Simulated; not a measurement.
## P_Ga in GaN (P6_3mc), charge +2

One charge state (+2) of a substitutional impurity in GaN (P6_3mc), run in a cell of 72 host atoms with 1 Ga taken out and 1 P put in.

Program: an electronic-structure code. Level of theory: plane-wave PAW DFT, r2SCAN; relaxation and single points of a defect supercell at fixed charge in a uniform background. Results are calculated unless marked as measured.

## Step 1: The starting structure

The cell holds 72 atoms: 35 Ga, 36 N and 1 P. Its edges and angles: a = 9.550 Å, b = 9.550 Å, c = 10.368 Å, α = 90.0°, β = 90.0°, γ = 120.0°. It derives from GaN (space group P6_3mc). Nearest the centre at fractional (0.444, 0.556, 0.500): P34 at 0.00 Å, N11 at 1.95 Å, N43 at 1.95 Å, N35 at 1.95 Å, N40 at 1.95 Å, Ga9 at 3.18 Å, Ga13 at 3.18 Å, Ga41 at 3.18 Å. The cell carries charge +2.

Coordinates:

```xyz
72
Lattice="9.5498 0.0000 0.0000 -4.7749 8.2704 0.0000 0.0000 0.0000 10.3677" Properties=species:S:1:pos:R:3 pbc="T T T"
Ga    1.5916    0.9189    2.5873
Ga    0.0000    1.8379    5.1792
N     1.5916    0.9189    4.5405
N     0.0000    1.8379    1.9486
Ga    1.5916    0.9189    7.7711
Ga    0.0000    1.8379   10.3630
N     1.5916    0.9189    9.7243
N     0.0000    1.8379    7.1324
Ga    0.0000    3.6757    2.5873
Ga   -1.5916    4.5947    5.1792
N     0.0000    3.6757    4.5405
N    -1.5916    4.5947    1.9486
Ga    0.0000    3.6757    7.7711
Ga   -1.5916    4.5947   10.3630
N     0.0000    3.6757    9.7243
N    -1.5916    4.5947    7.1324
Ga   -1.5916    6.4325    2.5873
Ga   -3.1833    7.3515    5.1792
N    -1.5916    6.4325    4.5405
N    -3.1833    7.3515    1.9486
Ga   -1.5916    6.4325    7.7711
Ga   -3.1833    7.3515   10.3630
N    -1.5916    6.4325    9.7243
N    -3.1833    7.3515    7.1324
Ga    4.7749    0.9189    2.5873
Ga    3.1833    1.8379    5.1792
N     4.7749    0.9189    4.5405
N     3.1833    1.8379    1.9486
Ga    4.7749    0.9189    7.7711
Ga    3.1833    1.8379   10.3630
N     4.7749    0.9189    9.7243
N     3.1833    1.8379    7.1324
Ga    3.1833    3.6757    2.5873
P     1.5916    4.5947    5.1792
N     3.1833    3.6757    4.5405
N     1.5916    4.5947    1.9486
Ga    3.1833    3.6757    7.7711
Ga    1.5916    4.5947   10.3630
N     3.1833    3.6757    9.7243
N     1.5916    4.5947    7.1324
Ga    1.5916    6.4325    2.5873
Ga    0.0000    7.3515    5.1792
N     1.5916    6.4325    4.5405
N     0.0000    7.3515    1.9486
Ga    1.5916    6.4325    7.7711
Ga    0.0000    7.3515   10.3630
N     1.5916    6.4325    9.7243
N     0.0000    7.3515    7.1324
Ga    7.9582    0.9189    2.5873
Ga    6.3665    1.8379    5.1792
N     7.9582    0.9189    4.5405
N     6.3665    1.8379    1.9486
Ga    7.9582    0.9189    7.7711
Ga    6.3665    1.8379   10.3630
N     7.9582    0.9189    9.7243
N     6.3665    1.8379    7.1324
Ga    6.3665    3.6757    2.5873
Ga    4.7749    4.5947    5.1792
N     6.3665    3.6757    4.5405
N     4.7749    4.5947    1.9486
Ga    6.3665    3.6757    7.7711
Ga    4.7749    4.5947   10.3630
N     6.3665    3.6757    9.7243
N     4.7749    4.5947    7.1324
Ga    4.7749    6.4325    2.5873
Ga    3.1833    7.3515    5.1792
N     4.7749    6.4325    4.5405
N     3.1833    7.3515    1.9486
Ga    4.7749    6.4325    7.7711
Ga    3.1833    7.3515   10.3630
N     4.7749    6.4325    9.7243
N     3.1833    7.3515    7.1324
```

Known beforehand: the electronic dielectric constant, (5.83, 5.83, 6.02), and the static one, (10.10, 10.10, 11.19), computed on the host (DFPT, PBEsol, on the r2SCAN cell), and a cell off the functional's own equilibrium shifts the ionic part.

The cell's shortest repeat is 9.5 Å.

## Step 2: Relaxation, r2SCAN

Each atom starts 0.05 Å or so off its site in a random direction: a symmetric start keeps its symmetry, and would miss off-centre moves and Jahn–Teller distortions. Forces are taken at one point at (¼, ¼, ¼). The cell holds 2 electrons fewer than the neutral one, with a uniform background that keeps it neutral on the whole.

qp2.relax/input.yaml reads:

```yaml
crystal:
  lattice:
    - [9.54981763, 0.0, 0.0]
    - [-4.77490882, 8.27038467, 0.0]
    - [0.0, 0.0, 10.36766323]
  atoms:
    - { symbol: Ga, position: [0.22222222, 0.11111111, 0.24955312] }
    - { symbol: Ga, position: [0.11111111, 0.22222222, 0.49955312] }
    - { symbol: "N", position: [0.22222222, 0.11111111, 0.43794688] }
    - { symbol: "N", position: [0.11111111, 0.22222222, 0.18794688] }
    - { symbol: Ga, position: [0.22222222, 0.11111111, 0.74955312] }
    - { symbol: Ga, position: [0.11111111, 0.22222222, 0.99955312] }
    - { symbol: "N", position: [0.22222222, 0.11111111, 0.93794688] }
    - { symbol: "N", position: [0.11111111, 0.22222222, 0.68794688] }
    - { symbol: Ga, position: [0.22222222, 0.44444444, 0.24955312] }
    - { symbol: Ga, position: [0.11111111, 0.55555556, 0.49955312] }
    - { symbol: "N", position: [0.22222222, 0.44444444, 0.43794688] }
    - { symbol: "N", position: [0.11111111, 0.55555556, 0.18794688] }
    - { symbol: Ga, position: [0.22222222, 0.44444444, 0.74955312] }
    - { symbol: Ga, position: [0.11111111, 0.55555556, 0.99955312] }
    - { symbol: "N", position: [0.22222222, 0.44444444, 0.93794688] }
    - { symbol: "N", position: [0.11111111, 0.55555556, 0.68794688] }
    - { symbol: Ga, position: [0.22222222, 0.77777778, 0.24955312] }
    - { symbol: Ga, position: [0.11111111, 0.88888889, 0.49955312] }
    - { symbol: "N", position: [0.22222222, 0.77777778, 0.43794688] }
    - { symbol: "N", position: [0.11111111, 0.88888889, 0.18794688] }
    - { symbol: Ga, position: [0.22222222, 0.77777778, 0.74955312] }
    - { symbol: Ga, position: [0.11111111, 0.88888889, 0.99955312] }
    - { symbol: "N", position: [0.22222222, 0.77777778, 0.93794688] }
    - { symbol: "N", position: [0.11111111, 0.88888889, 0.68794688] }
    - { symbol: Ga, position: [0.55555556, 0.11111111, 0.24955312] }
    - { symbol: Ga, position: [0.44444444, 0.22222222, 0.49955312] }
    - { symbol: "N", position: [0.55555556, 0.11111111, 0.43794688] }
    - { symbol: "N", position: [0.44444444, 0.22222222, 0.18794688] }
    - { symbol: Ga, position: [0.55555556, 0.11111111, 0.74955312] }
    - { symbol: Ga, position: [0.44444444, 0.22222222, 0.99955312] }
    - { symbol: "N", position: [0.55555556, 0.11111111, 0.93794688] }
    - { symbol: "N", position: [0.44444444, 0.22222222, 0.68794688] }
    - { symbol: Ga, position: [0.55555556, 0.44444444, 0.24955312] }
    - { symbol: P, position: [0.44444444, 0.55555556, 0.49955312] }
    - { symbol: "N", position: [0.55555556, 0.44444444, 0.43794688] }
    - { symbol: "N", position: [0.44444444, 0.55555556, 0.18794688] }
    - { symbol: Ga, position: [0.55555556, 0.44444444, 0.74955312] }
    - { symbol: Ga, position: [0.44444444, 0.55555556, 0.99955312] }
    - { symbol: "N", position: [0.55555556, 0.44444444, 0.93794688] }
    - { symbol: "N", position: [0.44444444, 0.55555556, 0.68794688] }
    - { symbol: Ga, position: [0.55555556, 0.77777778, 0.24955312] }
    - { symbol: Ga, position: [0.44444444, 0.88888889, 0.49955312] }
    - { symbol: "N", position: [0.55555556, 0.77777778, 0.43794688] }
    - { symbol: "N", position: [0.44444444, 0.88888889, 0.18794688] }
    - { symbol: Ga, position: [0.55555556, 0.77777778, 0.74955312] }
    - { symbol: Ga, position: [0.44444444, 0.88888889, 0.99955312] }
    - { symbol: "N", position: [0.55555556, 0.77777778, 0.93794688] }
    - { symbol: "N", position: [0.44444444, 0.88888889, 0.68794688] }
    - { symbol: Ga, position: [0.88888889, 0.11111111, 0.24955312] }
    - { symbol: Ga, position: [0.77777778, 0.22222222, 0.49955312] }
    - { symbol: "N", position: [0.88888889, 0.11111111, 0.43794688] }
    - { symbol: "N", position: [0.77777778, 0.22222222, 0.18794688] }
    - { symbol: Ga, position: [0.88888889, 0.11111111, 0.74955312] }
    - { symbol: Ga, position: [0.77777778, 0.22222222, 0.99955312] }
    - { symbol: "N", position: [0.88888889, 0.11111111, 0.93794688] }
    - { symbol: "N", position: [0.77777778, 0.22222222, 0.68794688] }
    - { symbol: Ga, position: [0.88888889, 0.44444444, 0.24955312] }
    - { symbol: Ga, position: [0.77777778, 0.55555556, 0.49955312] }
    - { symbol: "N", position: [0.88888889, 0.44444444, 0.43794688] }
    - { symbol: "N", position: [0.77777778, 0.55555556, 0.18794688] }
    - { symbol: Ga, position: [0.88888889, 0.44444444, 0.74955312] }
    - { symbol: Ga, position: [0.77777778, 0.55555556, 0.99955312] }
    - { symbol: "N", position: [0.88888889, 0.44444444, 0.93794688] }
    - { symbol: "N", position: [0.77777778, 0.55555556, 0.68794688] }
    - { symbol: Ga, position: [0.88888889, 0.77777778, 0.24955312] }
    - { symbol: Ga, position: [0.77777778, 0.88888889, 0.49955312] }
    - { symbol: "N", position: [0.88888889, 0.77777778, 0.43794688] }
    - { symbol: "N", position: [0.77777778, 0.88888889, 0.18794688] }
    - { symbol: Ga, position: [0.88888889, 0.77777778, 0.74955312] }
    - { symbol: Ga, position: [0.77777778, 0.88888889, 0.99955312] }
    - { symbol: "N", position: [0.88888889, 0.77777778, 0.93794688] }
    - { symbol: "N", position: [0.77777778, 0.88888889, 0.68794688] }
  host:
    repeats: [3, 3, 2]
    atoms:
      - { symbol: Ga, position: [0.66666667, 0.33333333, 0.49910624] }
      - { symbol: Ga, position: [0.33333333, 0.66666667, 0.99910624] }
      - { symbol: "N", position: [0.66666667, 0.33333333, 0.87589376] }
      - { symbol: "N", position: [0.33333333, 0.66666667, 0.37589376] }
total_charge: 2
basis:
  ecutwfc: 500
  xc_grid: 2
hamiltonian:
  xc: r2scan
  pseudopotentials: { kind: paw, paw: { folder: soft_1 } }
kpoints:
  mp_grid: { grid: [1, 1, 1], shift: [0.25, 0.25, 0.25] }
scf:
  occupations: { method: fixed }
  max_iter: 80
output:
  forces: true
  charged_corrections:
    epsilon: [5.83, 5.83, 6.02]
    static_epsilon: [10.1, 10.1, 11.19]
    defect_position: [0.444444, 0.555556, 0.499553]
relax:
  f_tol: 0.02
  max_steps: 80
  random_displacement: { amplitude: 0.05, seed: 3169 }
checkpoint:
  write: "../qp2.relax.run"
  compress: false
  write_wavefunctions: true
  write_every: 100000
```

On the command line:

```console
$ dft run input.yaml --threads 8 --pin off --max-ram 15073MiB --backend cpu --events-out ev --progress --plain --runs-dir out
```

Numbers of over 12 decimals in the logs are rounded to 6 here.

Log:

```text
[... repeated set-up lines and file paths are left out, and long positions are rounded to six places ...]
Engine: dft, aarch64-unknown-linux-gnu
Pseudopotentials: kind: paw
Pseudopotential: Ga, paw, valence charge 13, recommended cutoff 500 eV (meta_gga), soft_1/Ga.paw
Pseudopotential: N, paw, valence charge 5, recommended cutoff 500 eV (meta_gga), soft_1/N.paw
Pseudopotential: P, paw, valence charge 5, recommended cutoff 500 eV (meta_gga), soft_1/P.paw
Functional definition: r2SCAN
  parameter k0 = 0.174
  parameter k1 = 0.065
  parameter a1 = 4.9479
  exchange = r2scan_x(k0 = k0, k1 = k1, a1 = a1)
  correlation = r2scan_c
Crystal: 72 atoms, lattice volume = 818.845 Å³
Basis set: ecut = 500 eV, 20899 PW (Γ), exchange–correlation on 144×144×160 points (8 copies of the dense FFT grid, shifted against one another)
Bands: 391, of which v1, the nominal top of the filled ones, is band 319 counted from 1 (318 counted from 0)
Symmetry: 1 space group operations
k-points: 1
Non-local potential: Ga, projectors of the file, l = 0: 2, l = 1: 2, l = 2: 3, l = 3: 1
Non-local potential: N, projectors of the file, l = 0: 2, l = 1: 2, l = 2: 1
Non-local potential: P, projectors of the file, l = 0: 2, l = 1: 2, l = 2: 1
PAW form: soft (Blöchl's): semilocal exchange-correlation on the pseudo side does not see the compensation charge
PAW frozen core: Ga, regenerated for the run's functional (the file was generated under x = pbe(κ = 0.804, μ = 0.219515), c = pbe(β = 0.066725))
PAW frozen core: N, regenerated for the run's functional (the file was generated under x = pbe(κ = 0.804, μ = 0.219515), c = pbe(β = 0.066725))
PAW frozen core: P, regenerated for the run's functional (the file was generated under x = pbe(κ = 0.804, μ = 0.219515), c = pbe(β = 0.066725))
PAW one-centre angular grid: Ga, 590 points (default); XC on 160 Gauss nodes
PAW one-centre angular grid: N, 302 points (default); XC on 160 Gauss nodes
PAW one-centre angular grid: P, 302 points (default); XC on 160 Gauss nodes
Initial density: superposition of atomic densities (chi_scale 0.1, normalization cell, long waves kept (reshape's long-wave potential 0.19 eV rms))
Initial wavefunctions: pseudopotential atomic-orbital guess
Functional: x = r2scan, c = r2scan; τ floored in thin density (d = 2e-4 eV/Å³)
SCF iter   1: F=—  HF=-147364.082626 eV  |F-HF|=—  |Δ(HF+E_count)|=         —  Δρ=1.27e-1  dr2=1.15e2  dr2_τ=1.02e1  ethr=3.10e-3  ⟨swp⟩=5.0  Hψ=1024  notcnv=0  defer=68
preconditioner: auto → Resta (q_TF=auto, 2.617 Å⁻¹)  ε∞=4.3  [insulator: Δε(μ)=4.401 eV  Ē_g=18.104 eV  n_scr=236 (ndim 8)  ℏωp=32.8 eV  f_vac=0.000  ε∞_Penn≈4.3]
SCF iter   2: F=—  HF=-147337.592469 eV  |F-HF|=—  |Δ(HF+E_count)|=    2.65e1  Δρ=5.48e-2  dr2=1.63e1  dr2_τ=1.47e0  ethr=3.10e-3  ⟨swp⟩=3.0  Hψ=758  notcnv=0  defer=70
SCF iter   3: F=—  HF=-147337.254117 eV  |F-HF|=—  |Δ(HF+E_count)|=   3.38e-1  Δρ=1.88e-2  dr2=2.33e0  dr2_τ=1.62e-1  ethr=2.55e-3  ⟨swp⟩=3.0  Hψ=433  notcnv=0  defer=69
SCF iter   4: F=—  HF=-147337.047380 eV  |F-HF|=—  |Δ(HF+E_count)|=   2.07e-1  Δρ=4.87e-3  dr2=1.38e-1  dr2_τ=8.48e-3  ethr=3.66e-4  ⟨swp⟩=4.0  Hψ=748  notcnv=0  defer=70
SCF iter   5: F=—  HF=-147337.113442 eV  |F-HF|=—  |Δ(HF+E_count)|=   6.61e-2  Δρ=2.29e-3  dr2=4.41e-2  dr2_τ=6.03e-3  ethr=2.16e-5  ⟨swp⟩=3.0  Hψ=646  notcnv=0  defer=70
SCF iter   6: F=—  HF=-147337.101592 eV  |F-HF|=—  |Δ(HF+E_count)|=   1.19e-2  Δρ=5.56e-4  dr2=2.69e-3  dr2_τ=2.01e-4  ethr=6.92e-6  ⟨swp⟩=3.0  Hψ=646  notcnv=0  defer=70
SCF iter   7: F=—  HF=-147337.101920 eV  |F-HF|=—  |Δ(HF+E_count)|=   3.28e-4  Δρ=1.97e-4  dr2=2.79e-4  dr2_τ=3.09e-5  ethr=4.22e-7  ⟨swp⟩=2.0  Hψ=712  notcnv=0  defer=70
SCF iter   8: F=—  HF=-147337.101904 eV  |F-HF|=—  |Δ(HF+E_count)|=   1.55e-5  Δρ=7.09e-5  dr2=3.07e-5  dr2_τ=2.31e-6  ethr=4.37e-8  ⟨swp⟩=2.0  Hψ=642  notcnv=0  defer=70
SCF iter   9: F=-147337.101929 eV  HF=-147337.101931 eV  |F-HF|=1.52e-6  |Δ(HF+E_count)|=   2.63e-5  Δρ=2.40e-5  dr2=5.20e-6  dr2_τ=3.51e-7  ethr=1.57e-9  ⟨swp⟩=4.0  Hψ=1279  notcnv=0
SCF 1 converged in 9 iterations: F = -147337.101929 eV  dr2 = 5.20e-6
  greatest PAW one-centre occupation: 0.994 electrons in one spin orbital (limit 2), on the Ga atom at site 40 (counted from 0), in its partial waves of l = 2
relax step   1: F+E_penalty+E_count = -147337.10192899 eV  Δ(F+E_penalty+E_count) = +0.000e0 eV  max|allowed force component| = 4.368e0 eV/Å  Δτ_max = 0.0000 Å  (9 SCF iters, dr2 threshold 1.00e-5 eV, accepted)
[... the SCF cycles and remarks between the steps are left out from here to the last step ...]
relax step   2: F+E_penalty+E_count = -147340.23914268 eV  Δ(F+E_penalty+E_count) = -3.137e0 eV  max|allowed force component| = 3.419e0 eV/Å  Δτ_max = 0.1140 Å  (6 SCF iters, dr2 threshold 1.00e-4 eV, accepted)
relax step   3: F+E_penalty+E_count = -147341.76249010 eV  Δ(F+E_penalty+E_count) = -1.523e0 eV  max|allowed force component| = 6.700e-1 eV/Å  Δτ_max = 0.1971 Å  (6 SCF iters, dr2 threshold 1.00e-4 eV, accepted)
relax step   4: F+E_penalty+E_count = -147341.81856552 eV  Δ(F+E_penalty+E_count) = -5.608e-2 eV  max|allowed force component| = 2.150e-1 eV/Å  Δτ_max = 0.0518 Å  (6 SCF iters, dr2 threshold 2.81e-5 eV, accepted)
relax step   5: F+E_penalty+E_count = -147341.82764581 eV  Δ(F+E_penalty+E_count) = -9.080e-3 eV  max|allowed force component| = 3.731e-2 eV/Å  Δτ_max = 0.0170 Å  (6 SCF iters, dr2 threshold 2.89e-6 eV, accepted)
relax step   6: F+E_penalty+E_count = -147341.82721292 eV  Δ(F+E_penalty+E_count) = +4.329e-4 eV  max|allowed force component| = 5.024e-2 eV/Å  Δτ_max = 0.0045 Å  (6 SCF iters, rejected (line search))
SCF iter   1: F=—  HF=-147341.826420 eV  |F-HF|=—  |Δ(HF+E_count)|=         —  Δρ=7.42e-4  dr2=1.49e-3  dr2_τ=4.09e-3  ethr=2.42e-6  ⟨swp⟩=4.0  Hψ=881  notcnv=0  defer=70
SCF iter   2: F=—  HF=-147341.827399 eV  |F-HF|=—  |Δ(HF+E_count)|=   9.79e-4  Δρ=3.84e-4  dr2=3.90e-4  dr2_τ=5.90e-6  ethr=2.34e-7  ⟨swp⟩=2.0  Hψ=746  notcnv=0  defer=70
SCF iter   3: F=—  HF=-147341.827430 eV  |F-HF|=—  |Δ(HF+E_count)|=   3.12e-5  Δρ=4.86e-5  dr2=1.57e-5  dr2_τ=2.17e-6  ethr=6.11e-8  ⟨swp⟩=2.0  Hψ=633  notcnv=0  defer=68
SCF iter   4: F=—  HF=-147341.827926 eV  |F-HF|=—  |Δ(HF+E_count)|=   4.96e-4  Δρ=2.67e-5  dr2=5.35e-6  dr2_τ=8.47e-7  ethr=2.46e-9  ⟨swp⟩=3.0  Hψ=685  notcnv=0  defer=67
SCF iter   5: F=—  HF=-147341.827926 eV  |F-HF|=—  |Δ(HF+E_count)|=   4.09e-7  Δρ=7.93e-6  dr2=4.91e-7  dr2_τ=2.92e-8  ethr=8.38e-10  ⟨swp⟩=2.0  Hψ=643  notcnv=0  defer=67
SCF iter   6: F=-147341.827926 eV  HF=-147341.827926 eV  |F-HF|=5.09e-9  |Δ(HF+E_count)|=   7.53e-8  Δρ=2.11e-6  dr2=2.59e-8  dr2_τ=1.54e-9  ethr=1.57e-11  ⟨swp⟩=5.0  Hψ=1329  notcnv=0
SCF 7 converged in 6 iterations: F = -147341.827926 eV  dr2 = 2.59e-8
relax step   7: F+E_penalty+E_count = -147341.82792604 eV  Δ(F+E_penalty+E_count) = -2.802e-4 eV  max|allowed force component| = 5.746e-3 eV/Å  Δτ_max = 0.0022 Å  (6 SCF iters, accepted)
NSCF: frozen V_eff on 1 k-points
the band table was solved once a step of the walk had ended and its energy, with any forces and stress, was formed, with the checks that follow a solve (1516 applications of the Hamiltonian). They found nothing against the state; [...]
iter 1 solved again at ethr=4.07e-12 eV; its pass at ethr=3.10e-3 eV (dr2=2.59e-8 eV) is discarded
SCF iter   1: F=—  HF=-147341.827926 eV  |F-HF|=—  |Δ(HF+E_count)|=         —  Δρ=2.11e-6  dr2=2.59e-8  dr2_τ=1.54e-9  ethr=4.07e-12  ⟨swp⟩=2.0  Hψ=1402  notcnv=0
SCF iter   2: F=-147341.827926 eV  HF=-147341.827926 eV  |F-HF|=9.46e-9  |Δ(HF+E_count)|=   1.15e-8  Δρ=1.19e-6  dr2=7.68e-9  dr2_τ=3.49e-10  ethr=4.07e-12  ⟨swp⟩=3.0  Hψ=1032  notcnv=0
SCF 8 converged in 2 iterations: F = -147341.827926 eV  dr2 = 7.68e-9
NSCF: frozen V_eff on 1 k-points
the band table was solved once a step of the walk had ended and its energy, with any forces and stress, was formed, with the checks that follow a solve (1110 applications of the Hamiltonian). They found nothing against the state; [...]
SCF converged after 2 iterations
Free energy (F): -147341.827926 eV
Harris-Foulkes:  -147341.827926 eV  (|F-HF|=9.46e-9)
Internal energy: -147341.827926 eV  (E = F + TS)
E sigma→0 (E₀):  -147341.827926 eV
Fermi energy:    9.117305 eV
--- Per-component energies (eV) ---
  E_band       = -548.560978
  E_kinetic    = 8583.641751
  E_local      = -50271.506295  (includes V_loc(G=0)·N_el)
  E_nonlocal   = -1797.187409
  E_hartree    = 31767.545779
  E_xc         = -4160.904638
  E_vxc        = -5019.877029  (∫ρ·V_xc dr)
  E_paw        = -75643.546984  (= ΣΔE_a)
  E_vpaw       = -15852.056252  (= ΣTr[D̂ρ^β])
  E_aug_tail   = 0.000899  (compensation charges beyond the density's cutoff)
  E_vtau       = 273.332400  (kinetic-family band-sum trace: ∫τ·v_τ [+ j·A + Jᵃ·Aᵃ] dr)
  E_ewald      = -55795.858566
  E_core_change = -24.012462  (= ΣΔE_core)
  E_smearing   = -0.000000  (= −TS)
  E_closure    = -0.000000  (closes the sum)
  E_deformation_potential = 36.043524  (in the stress; not in F)
  Σ components = -147341.827926   (vs F -147341.827926, Δ=0.00e0)
--- Forces (eV/Å), atoms counted from 1 ---
  atom   1  Ga    -0.00029062     0.00001645     0.00027142
  atom   2  Ga     0.00069460     0.00145695    -0.00041435
  [... 6 atoms left out ...]
  atom   9  Ga    -0.00274817     0.00066492    -0.00198322
  [... 1 atom left out ...]
  atom  11  N     -0.00184139    -0.00123869    -0.00107646
  [... 1 atom left out ...]
  atom  13  Ga    -0.00122589     0.00068869     0.00161624
  [... 19 atoms left out ...]
  atom  33  Ga    -0.00041459     0.00008256    -0.00419980
  atom  34  P      0.00018512     0.00159882     0.00083294
  atom  35  N      0.00260459    -0.00513700     0.00584899
  [... 4 atoms left out ...]
  atom  40  N      0.00511498    -0.00003642    -0.00126320
  atom  41  Ga    -0.00093819    -0.00003235    -0.00064995
  [... 1 atom left out ...]
  atom  43  N     -0.00443302     0.00260317     0.00157114
  [... 1 atom left out ...]
  atom  45  Ga    -0.00058596     0.00073508    -0.00178256
  [... 27 atoms left out ...]
  max |Σ_I F_I| component: 7.74e-3 eV/Å
--- Charged-cell corrections in eV (Makov–Payne, q = +2.000 e, ε = [10.100, 10.100, 11.190]) ---
  F (periodic)     = -147341.827926  (uncorrected; the corrections below are reported, never added to it)
  E_corr1          = +0.839508  (monopole, q²α_M/2ε̄L, of the cell on which ε is isotropic)
  F Makov-Payne    = -147340.988418  (F + E_corr1; no measured alignment; for a localised charge, not one spread in a band: unchecked)
  no potential alignment in this run, which stands beside a crystal: run the host's input off dft write-host-input, and read the two finished runs by dft place-levels (neither reads a slab, a wire or a sheet, whose cell leaves a vacuum)
--- Band table (eV) ---
  k-point 0: bands = ["-9.3286", "-7.0994", "-6.9786", "-6.9696", [... 383 left out ...] "18.4500", "18.4923", "18.5990", "18.7152"]
--- Relaxed structure (7 steps of the walk, 6 accepted, 0 SCFs on fresh bases) ---
  F+E_penalty+E_count = -147341.82792604 eV   max|allowed force component| = 5.746e-3 eV/Å
  atoms:
    - { symbol: Ga, position: [0.222395, 0.110708, 0.248154] }
    - { symbol: Ga, position: [0.111907, 0.219080, 0.501141] }
    [... 6 atoms left out ...]
    - { symbol: Ga, position: [0.226146, 0.446251, 0.246029] }
    [... 1 atom left out ...]
    - { symbol: N, position: [0.250487, 0.459237, 0.444721] }
    [... 1 atom left out ...]
    - { symbol: Ga, position: [0.218512, 0.442379, 0.746420] }
    [... 19 atoms left out ...]
    - { symbol: Ga, position: [0.554346, 0.446240, 0.246094] }
    - { symbol: P, position: [0.444615, 0.555939, 0.499361] }
    - { symbol: N, position: [0.541821, 0.458642, 0.444817] }
    [... 4 atoms left out ...]
    - { symbol: N, position: [0.444762, 0.555789, 0.663756] }
    - { symbol: Ga, position: [0.554357, 0.774482, 0.245999] }
    [... 1 atom left out ...]
    - { symbol: N, position: [0.541381, 0.750058, 0.444759] }
    [... 1 atom left out ...]
    - { symbol: Ga, position: [0.558200, 0.782037, 0.746477] }
    [... 27 atoms left out ...]
```

The job ended after 1.8 min (8 threads of Arm Neoverse V2, shared host; peak memory 2.8 GiB).

(Continued in part 2 of 2.)

[Logs are printed without paths, hosts, clocks, repeated set-up lines and the standing remarks that a program may print on its own settings, such as how far it seeks lower states.]

[Hosts, paths, dates, database ids (printed as entryN), source tags and the programs' standing remarks are cut or masked in the printed files.]

[A defect's name tells the site on which it was built; relaxed atoms can leave that site.]

[For some hosts the program warned that the k-mesh of the response run may be too coarse for force constants and the static dielectric constant; such warnings are not shown here.]
